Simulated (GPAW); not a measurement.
## C K ELNES/XANES of TaC (Fm-3m) from DFT

Aim: the dependence of the C K near-edge features of TaC (Fm-3m) on volume.

Calculated with GPAW 26.7.0; X-ray absorption from dipole matrix elements to empty bands, plane-wave PAW LDA, without spin-orbit coupling.

The database entry behind the starting cell differs from later determinations by our own check (0.1 to 0.3 % short, probably kX units), so it need not match the best structure at ambient conditions.

## (1) Set-up

Symmetry: Fm-3m, No. 225, cubic system. The conventional cell has a = 4.446 Å, b = 4.446 Å, c = 4.446 Å, α = 90.00°, β = 90.00°, γ = 90.00°. Ta has 6 C at 2.22 Å nearest. Nearest to C lie 6 Ta at 2.22 Å. Farther neighbours are not listed.

Structure file:

```
Ta C
1.0
     0.00000    2.22300    2.22300
     2.22300    0.00000    2.22300
     2.22300    2.22300    0.00000
Ta C
1 1
Direct
  0.00000 0.00000 0.00000
  0.50000 0.50000 0.50000
```

## (2) Ground state of the crystal

A plain self-consistent run shows whether there is a gap, which decides the set-up of the core-hole run.

scf.py

```python
import numpy as np
from ase import Atoms
from ase.parallel import parprint, paropen
from gpaw import GPAW, PW, FermiDirac, Mixer, MixerDif, setup_paths
from gpaw.test import gen
setup_paths.insert(0, '.')
gen('C', name='nch1s', xcname='LDA', corehole=(1, 0, 0), write_xml=True)
from gpaw.mpi import world
world.barrier()

atoms = Atoms('TaC',
    cell=[[0, 2.223, 2.223],
     [2.223, 0, 2.223],
     [2.223, 2.223, 0]],
    scaled_positions=[[0, 0, 0],
     [0.5, 0.5, 0.5]],
    pbc=True)
atoms.calc = calc = GPAW(legacy_gpaw=True, mode=PW(430), xc='LDA', setups={1: 'nch1s'},
    kpts={'size': (10, 10, 10), 'gamma': True}, occupations=FermiDirac(0.05),
    charge=0, mixer=Mixer(0.1, 5, 50), maxiter=150,
    convergence={'density': 0.0001}, txt='scf.txt')
energy = atoms.get_potential_energy() + calc.get_reference_energy()
ef = calc.get_fermi_level()
out = dict(energy=energy, fermi=ef, forces=atoms.get_forces().tolist())
parprint(f'all-electron energy {energy:.4f} eV, Fermi level {ef:.4f} eV')
ev = np.array([[calc.get_eigenvalues(k, s) for k in range(len(calc.get_ibz_k_points()))] for s in range(calc.get_number_of_spins())])
out['homo'], out['lumo'], out['counts'] = ev[ev < ef].max(), ev[ev > ef].min(), sorted(set((ev < ef).sum((0, 2)).tolist()))
out['filled'] = (ev[:, 0] < ef).sum(1).tolist()
import json
with paropen('out.json', 'w') as f:
    json.dump(out, f)
```

Command:

```bash
$ OMP_NUM_THREADS=1 mpirun -n 2 gpaw python scf.py
```

Numbers of over 12 decimals in the logs are rounded to 6 here.

Log:

```text
Input parameters:
  convergence: {density: 0.0001}
  kpts: {gamma: True,
         size: (10, 10, 10)}
  maxiter: 150
  mixer: {backend: pulay,
          beta: 0.1,
          method: separate,
          nmaxold: 5,
          weight: 50}
  mode: {ecut: 430.0,
         name: pw}
  occupations: {fixmagmom: False,
                name: fermi-dirac,
                width: 0.05}
  setups: {1: nch1s}

Initialize ...

[... PAW data sets ...]

Reference energy: -424941.122129  # eV

Spin-paired calculation

[... convergence settings ...]
Symmetries present (total): 48
  [... symmetry matrices ...]

1000 k-points: 10 x 10 x 10 Monkhorst-Pack grid + [1/20,1/20,1/20]
47 k-points in the irreducible part of the Brillouin zone
       k-points in crystal coordinates                weights
   0:     0.00000000    0.00000000    0.00000000          1/1000
   1:     0.10000000    0.10000000    0.00000000          6/1000
   2:     0.10000000    0.10000000    0.10000000          8/1000
   3:     0.20000000    0.10000000    0.10000000         12/1000
   4:     0.20000000    0.20000000    0.00000000          6/1000
   5:     0.20000000    0.20000000    0.10000000         24/1000
   6:     0.20000000    0.20000000    0.20000000          8/1000
   7:     0.30000000    0.20000000    0.10000000         24/1000
   8:     0.30000000    0.20000000    0.20000000         24/1000
   9:     0.30000000    0.30000000    0.00000000          6/1000
          ...
  46:     0.50000000    0.50000000    0.50000000          4/1000

Wave functions: Plane wave expansion
  Cutoff energy: 430.000 eV
  Number of coefficients (min, max): 434, 459
  Pulay-stress correction: 0.000000 eV/Ang^3 (de/decut=0.000000)
  Using FFTW library
  Wavefunction extrapolation:
    Improved wavefunction reuse through dual PAW basis

Occupation numbers: Fermi-Dirac:
  width: 0.0500  # eV

Eigensolver
   Davidson(niter=2)

Densities:
  Coarse grid: 16*16*16 grid
  Fine grid: 32*32*32 grid
  Total Charge: 0.000000

Density mixing:
  Method: separate
  Backend: pulay
  Linear mixing parameter: 0.1
  old densities: 5
  Width of damping distribution: 1.1
  Damping of long wavelength oscillations: 50

[... Hamiltonian set-up ...]
Number of atoms: 2
Number of atomic orbitals: 17
Number of bands in calculation: 15
Number of valence electrons: 17
Bands to converge: occupied

... initialized

Initializing position-dependent things.

Density initialized from atomic densities
Creating initial wave functions:
  15 bands from LCAO basis set

              C

       Ta

Atomic positions and initial magnetic moments

Positions:
   0 Ta     0.000000    0.000000    0.000000    ( 0.0000,  0.0000,  0.0000)
   1 C      2.223000    2.223000    2.223000    ( 0.0000,  0.0000,  0.0000)

Unit cell:
           periodic     x           y           z      points  spacing
  1. axis:    yes    0.000000    2.223000    2.223000    16     0.1604
  2. axis:    yes    2.223000    0.000000    2.223000    16     0.1604
  3. axis:    yes    2.223000    2.223000    0.000000    16     0.1604

  Lengths:   3.143797   3.143797   3.143797
  Angles:   60.000000  60.000000  60.000000

Effective grid spacing dv^(1/3) = 0.1751

iter:   1   -24.421490
iter:   2   -23.352996   -1.24  -0.92
iter:   3   -22.411846   -1.31  -1.05
iter:   4   -22.417995   -2.82  -1.53
iter:   5   -22.425568   -2.29  -1.54
iter:   6   -22.423404c  -3.57  -2.22
iter:   7   -22.425506c  -2.94  -2.58
iter:   8   -22.421598c  -3.56  -2.32
iter:   9   -22.421578c  -4.86  -3.56
iter:  10   -22.421577c  -6.46  -3.81
iter:  11   -22.421577c  -8.03c -4.86c

Converged after 11 iterations.

Dipole moment: (-0.000000, -0.000000, -0.000000) |e|*Ang

Energy contributions relative to reference atoms: (reference = -424941.122129)

Kinetic:        +17.391811
Potential:      -18.314795
External:        +0.000000
XC:             -21.257000
Entropy (-ST):   -0.002280
Local:           -0.240452
SIC:             +0.000000
--------------------------
Free energy:    -22.422717
Extrapolated:   -22.421577

Showing only first 2 kpts
 Kpt  Band  Eigenvalues  Occupancy
  0     6     12.51322    2.00000
  0     7     12.51322    2.00000
  0     8     13.41598    1.99914
  0     9     13.41598    1.99914

  1     6     11.87790    2.00000
  1     7     11.87791    2.00000
  1     8     12.07145    2.00000
  1     9     14.56134    0.00000

Fermi level: 13.80339

No gap
No difference between direct/indirect transitions

Forces in eV/Ang:
  0 Ta   -0.00000   -0.00000    0.00000
  1 C     0.00000    0.00000    0.00000
Scalar-relativistic atomic LDA calculation for C (Carbon, Z=6)
Core hole in 1s state (1s occupation: 2.0)
300 radial gridpoints.
|------------------------------------------------|
|------------------------------------------------|
[... the atom generator's iteration count ...]

Energy contributions:
-------------------------
Kinetic:      +37.233774
XC:            -4.729621
Potential:    -69.944456
-------------------------
Total:        -37.440303

state      eigenvalue         ekin         rmax
-----------------------------------------------
1s^2.0 :    -9.951671    15.733548        0.175
2s^2.0 :    -0.501207     1.649369        1.216
2p^2.0 :    -0.198967     1.233970        1.191
-----------------------------------------------
(units: Bohr and Hartree)

Generating PAW setup
Kinetic energy of the core from tauc = 31.481335
Cutoffs:
rc(s)=1.200
rc(p)=1.200
rc(d)=1.200
rc(vbar)=1.080
rc(comp)=1.200
rc(nct)=1.200

Kinetic energy of the core states: 31.467096
Charge: 0.0
Core electrons: 2.0
Valence electrons: 4.0
Pseudo-core charge: 0.032813
Shape function alpha=6.944
Pseudo-electron charge 4.032078
state    eigenvalue         norm
--------------------------------
2s(2) :    -0.501207     1.045313
*s    :     0.498793
2p(2) :    -0.198967     0.954320
*p    :     0.801033
*d    :     0.000000
--------------------------------

Diagonalizing with gridspacing h=0.050

state   all-electron     PAW
-------------------------------
2s:      -0.501207    -0.501829
2p:      -0.198967    -0.199729
*d:                    0.045938
*f:                    0.074849
-------------------------------
all-electron energy -424963.5437 eV, Fermi level 13.8034 eV
```

Run time: 5.6 s. Hardware: 2 MPI ranks of Arm Neoverse V1, shared host; peak memory 0.16 GiB; 11 s of CPU time.

The mesh shows no gap, so the system is treated as a metal and the core electron is put at the Fermi level (neutral cell).

## (3) Supercell without a hole, the energy reference

The photon energy needs a difference of total energies, so the cell and mesh of the coming hole run are first run without a hole.

scf.py: that of step 2 with these lines changed.

```diff
@@ -10,11 +10,21 @@
 
-atoms = Atoms('TaC',
-    cell=[[0, 2.223, 2.223],
-     [2.223, 0, 2.223],
-     [2.223, 2.223, 0]],
+atoms = Atoms('Ta6C6',
+    cell=[[2.223, 4.446, 2.223],
+     [4.446, -2.223, -2.223],
+     [-2.223, 4.446, -2.223]],
     scaled_positions=[[0, 0, 0],
-     [0.5, 0.5, 0.5]],
+     [0.5, 0.33333333, 0.16666667],
+     [0, 0.66666667, 0.33333333],
+     [0, 0.33333333, 0.66666667],
+     [0.5, 0.66666667, 0.83333333],
+     [0.5, 0, 0.5],
+     [0.75, 0, 0.75],
+     [0.25, 0.33333333, 0.91666667],
+     [0.75, 0.66666667, 0.08333333],
+     [0.75, 0.33333333, 0.41666667],
+     [0.25, 0.66666667, 0.58333333],
+     [0.25, 0, 0.25]],
     pbc=True)
-atoms.calc = calc = GPAW(legacy_gpaw=True, mode=PW(430), xc='LDA', setups={1: 'nch1s'},
-    kpts={'size': (10, 10, 10), 'gamma': True}, occupations=FermiDirac(0.05),
+atoms.calc = calc = GPAW(legacy_gpaw=True, mode=PW(430), xc='LDA', setups={6: 'nch1s'},
+    kpts={'size': (4, 4, 4), 'gamma': True}, occupations=FermiDirac(0.1),
     charge=0, mixer=Mixer(0.1, 5, 50), maxiter=150,
```

Log:

```text
Input parameters:
  convergence: {density: 0.0001}
  kpts: {gamma: True,
         size: (4, 4, 4)}
  maxiter: 150
  mixer: {backend: pulay,
          beta: 0.1,
          method: separate,
          nmaxold: 5,
          weight: 50}
  mode: {ecut: 430.0,
         name: pw}
  occupations: {fixmagmom: False,
                name: fermi-dirac,
                width: 0.1}
  setups: {6: nch1s}

Initialize ...

[...]
2s(2) :    -0.501207     1.045313
*s    :     0.498793
2p(2) :    -0.198967     0.954320
*p    :     0.801033
*d    :     0.000000
--------------------------------

Diagonalizing with gridspacing h=0.050

state   all-electron     PAW
-------------------------------
2s:      -0.501207    -0.501829
2p:      -0.198967    -0.199729
*d:                    0.045938
*f:                    0.074849
-------------------------------
all-electron energy -2549781.2334 eV, Fermi level 13.9083 eV
[key lines of the parts left out:]
Converged after 28 iterations.
Dipole moment: (-0.000000, 0.000000, -0.000000) |e|*Ang
Free energy:   -134.551554
Fermi level: 13.90834
```

It took 2.2 min on 2 MPI ranks; peak memory 0.3 GiB; 4.3 min of CPU time.

Reference energy: -2549781.233 eV with the cores included.

[end of part 1 of 3]

[Banner, clock and machine lines of the logs are left out without a mark of their own.]

[Logs are printed without paths, hosts, clocks, repeated set-up lines and the standing remarks that a program may print on its own settings, such as how far it seeks lower states.]

[Hosts, paths, dates, database ids (printed as entryN), source tags and the programs' standing remarks are cut or masked in the printed files.]

[Lists of maxima count a maximum above −3 eV only where it reaches 4 % of the highest in the window and stands out from its surroundings by 2 % of it (1.5 % where it reaches 55 %); shoulders and weaker maxima are passed over, and of the rest the first, up to two pre-edge ones and the few strongest are named.]
